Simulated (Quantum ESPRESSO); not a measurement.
# BAs (F-43m): converging a phonon run, part 4 of 4

Wanted: convergence of the phonon frequencies of BAs (F-43m).

Quantum ESPRESSO 7.5; DFT LDA, scalar-relativistic, plane waves, PseudoDojo norm-conserving pseudopotentials.

So far. Step 18 (Zone-centre response, k mesh 14×14×14): The highest optical mode without the LO-TO term lies at 700.6 cm⁻¹, -0.0 from the run before. The relaxed cell has a = 4.732 Å (conventional setting).

### 19. Ground state, k mesh 16×16×16

Contents of scf.in:

```
&control
   calculation = 'scf'
   prefix = 'x'
   outdir = './tmp'
   pseudo_dir = './pseudo'
   tprnfor = .true.
   tstress = .true.
/
&system
   ibrav = 0
   nat = 2
   ntyp = 2
   ecutwfc = 88.0
   occupations = 'fixed'
   nbnd = 11
/
&electrons
   conv_thr = 1.0d-12
   mixing_beta = 0.7
   electron_maxstep = 100
/
ATOMIC_SPECIES
 B      10.8100  B.upf
 As     74.9216  As.upf
CELL_PARAMETERS angstrom
    -2.365945728    0.000000000    2.365945728
     0.000000000    2.365945728    2.365945728
    -2.365945728    2.365945728    0.000000000
ATOMIC_POSITIONS crystal
 B      0.000000000   0.000000000   0.000000000
 As     0.250000000   0.250000000   0.250000000
K_POINTS automatic
 16 16 16 0 0 0
```

Run with:

```console
$ OMP_NUM_THREADS=1 mpirun -n 4 pw.x -nk 4 -in scf.in > scf.out
```

Output:

```text
[banners, grids, parts of the stress and lines that vanish by symmetry left out]
[banner, memory and clock lines left out]
Program PWSCF v.7.5

[...]
kinetic-energy cutoff     =      88.0000  Ry
     charge density cutoff     =     352.0000  Ry
     scf convergence threshold =      1.0E-12
[...]
Exchange-correlation= SLA  PW   NOGX NOGC
                           (   1   4   0   0   0   0   0)
[...]
24 Sym. Ops. (no inversion) found
[...]
number of k points=   145
[...]
c_bands:  1 eigenvalues not converged
[...]
End of self-consistent calculation
[...]
highest occupied, lowest unoccupied level (ev):    11.5234   12.6559
!    total energy              =    -217.87097252 Ry
[...]
convergence has been achieved in  11 iterations
[...]
atom    1 type  1   force =     0.00000000    0.00000000    0.00000000
     atom    2 type  2   force =     0.00000000    0.00000000    0.00000000
     Total force =     0.000000     Total SCF correction =     0.000000
[...]
total   stress  (Ry/bohr**3)                   (kbar)     P=       -0.08
[...]
XML data file, charge density, pseudopotentials, collected wavefunctions
```

Run time: 22 s. Hardware: 4 MPI ranks of Arm Neoverse V1, shared host.

### 20. Zone-centre response, k mesh 16×16×16

It starts from a fresh copy of the ground state of step 19.

Contents of ph.in:

```
phonons
&inputph
   prefix = 'x'
   outdir = './tmp'
   fildyn = 's.dyn'
   tr2_ph = 1.0d-18
   epsil = .true.
/
0.000000000000 0.000000000000 0.000000000000
```

Run with:

```console
$ OMP_NUM_THREADS=1 mpirun -n 4 ph.x -nk 4 -in ph.in > ph.out
```

Output:

```text
[banners, grids, parts of the stress and lines that vanish by symmetry left out]
[banner, memory and clock lines left out]
Program PHONON v.7.5

[...]
Exchange-correlation= PW
                           (   1   4   0   0   0   0   0)
[...]
kinetic-energy cut-off    =      88.0000  Ry
     charge density cut-off    =     352.0000  Ry
     convergence threshold     =      1.0E-18
[...]
Exchange-correlation= PW
                           (   1   4   0   0   0   0   0)
[...]
q = (   0.0000000   0.0000000   0.0000000 )
     25 Sym.Ops. (with q -> -q+G )
     G cutoff =  356.4677  (  19891 G-vectors)     FFT grid: ( 40, 40, 40)
     number of k points=   145
[...]
Mode symmetry, T_d (-43m)  point group:
[...]
Dielectric constant
[...]
End of electric fields calculation
          Dielectric constant in cartesian axis
          (       9.604656865      -0.000000000       0.000000000 )
[...]
Ey  (        0.00000       -0.53870        0.00000 )
      Ez  (       -0.00000        0.00000       -0.53870 )
           atom    2  As    Mean Z*:        0.53853
      Ex  (        0.53853        0.00000       -0.00000 )
      Ey  (        0.00000        0.53853       -0.00000 )
      Ez  (       -0.00000       -0.00000        0.53853 )
          Effective charges Sum: Mean:       -0.00017
[...]
Effective charges (d Force / dE) in cartesian axis with asr applied:
           atom    1  B     Mean Z*:       -0.53861
[...]
atom    2  As    Mean Z*:        0.53861
[...]
q = (    0.000000000   0.000000000   0.000000000 )
[...]
freq (    1) =       0.118744 [THz] =       3.960888 [cm-1]
     freq (    2) =       0.118744 [THz] =       3.960888 [cm-1]
     freq (    3) =       0.118744 [THz] =       3.960888 [cm-1]
     freq (    4) =      21.002784 [THz] =     700.577470 [cm-1]
     freq (    5) =      21.002784 [THz] =     700.577470 [cm-1]
     freq (    6) =      21.002784 [THz] =     700.577470 [cm-1]
[...]
Mode symmetry, T_d (-43m)  point group:
     freq (   1-   3) =          4.0  [cm-1]   --> T_2  G_15 P_4   I+R
     freq (   4-   6) =        700.6  [cm-1]   --> T_2  G_15 P_4   I+R
```

Wall time 7.8 min (4 MPI ranks).

The highest optical mode without the LO-TO term lies at 700.6 cm⁻¹, +0.0 from the run before.

### 21. The series together: k divisions

No sum rule. Series, by row:

| k divisions (longest) | mode 1 (cm⁻¹) | mode 2 (cm⁻¹) | mode 3 (cm⁻¹) | mode 4 (cm⁻¹) | mode 5 (cm⁻¹) | mode 6 (cm⁻¹) | mean ε∞ | pressure (GPa) | CPU time (s) |
| --- | --- | --- | --- | --- | --- | --- | --- | --- | --- |
| 4 | 4.34 | 4.34 | 4.34 | 715 | 715 | 715 | 14.76 | 0.6 | 117.9 |
| 6 | 4.24 | 4.24 | 4.24 | 702.7 | 702.7 | 702.7 | 11.02 | 0.03 | 221.3 |
| 8 | 3.31 | 3.31 | 3.31 | 700.9 | 700.9 | 700.9 | 10 | -0.01 | 427.8 |
| 10 | 3.4 | 3.4 | 3.4 | 700.6 | 700.6 | 700.6 | 9.715 | -0.01 | 638.7 |
| 12 | 3.33 | 3.33 | 3.33 | 700.6 | 700.6 | 700.6 | 9.634 | -0.01 | 954.6 |
| 14 | 3.81 | 3.81 | 3.81 | 700.6 | 700.6 | 700.6 | 9.611 | -0.01 | 1368 |
| 16 | 3.96 | 3.96 | 3.96 | 700.6 | 700.6 | 700.6 | 9.605 | -0.01 | 1969 |

Shifts of the modes along the series. Frequency less that of the tightest run, optical mode 1 against k divisions:

| k divisions | frequency less that of the tightest run, optical mode 1 (cm⁻¹) |
| --- | --- |
| 4.00 | 14.4 |
| 6.00 | 2.08 |
| 8.00 | 0.34 |
| 10.00 | 0.07 |
| 12.00 | 0.01 |
| 14.00 | 0 |
| 16.00 | 0 |

The optical modes lie up to 14.4 cm⁻¹ from the reference run of the series, and 0.00 cm⁻¹ in the run next to it. These are the frequencies of ph.x before the sum rule.

### 22. Results

| Item | Value |
| --- | --- |
| space group after relaxation | F-43m |
| volume per atom | 13.2 Å³ |
| gap on the k-mesh | 1.12 eV |
| highest optical zone-centre mode (no LO-TO term) | 700.6 cm⁻¹ |
| highest mode moved by the LO-TO term | 704.8 cm⁻¹ |
| mean high-frequency dielectric constant | 9.63 |
| largest Born charge in size (third of the trace) | 0.541 e |
| mean static dielectric constant | 9.75 |
| imaginary optical modes at the zone centre (no q mesh in this session) | none |
| shift between the two tightest values of k divisions | 0 cm⁻¹ |

The step to the tightest k divisions moves no mode (acoustic ones at Γ apart) by more than 0.05 cm⁻¹, and from k divisions 8 on these modes hold within 1 cm⁻¹ of the tightest run. Over the series in k divisions the highest listed mode runs from 700.6 to 715.0 cm⁻¹ and the CPU time spans a factor of 17. At the LDA level the optical modes of BAs (F-43m) at the zone centre (no LO-TO term) lie at 701 cm⁻¹. Along the directions run, the highest mode that the macroscopic field moves lies at 705 cm⁻¹. Lattice motion raises the mean dielectric constant from 9.634 to 9.750. The Lyddane-Sachs-Teller relation holds: (ωLO/ωTO)² is 1.01 and ε₀/ε∞ is 1.01. These are harmonic frequencies at zero temperature: anharmonic shifts and linewidths and thermal expansion are left out.

Comparison with the measured values:

```
                         quantity  measured  LDA PseudoDojo norm-conserving, Quantum ESPRESSO
           lattice constant a (Å)    4.7741                                    4.732 (-0.9 %)
band gap (gap on the k-mesh) (eV)      1.82                                   1.12 (-0.70 eV)
```

Measured values from arxiv:1906.04101 (2019) and arxiv:1911.11281 (2019).

Verdict: The lattice constant a is off by -0.9 %: fair agreement. The band gap is off by -0.70 eV. Local and semilocal functionals usually give gaps below the measured ones. The computed gap is read on a k-mesh, which can miss the band edges. An optical gap can lie under the band gap by the exciton's binding. Zero-point and thermal motion shift the measured gap. The grades are ours: good and fair within 0.7 and 1.5 % for the lattice constant a. Zero-point motion and thermal expansion (measured at up to 100 K) are not in the computed lattice constants.

[Host names and launcher messages were left out of these logs when they were recorded.]

[Logs are printed without paths, hosts, clocks, repeated set-up lines and the standing remarks that a program may print on its own settings, such as how far it seeks lower states.]

[Hosts, paths, dates, database ids (printed as entryN), source tags and the programs' standing remarks are cut or masked in the printed files.]
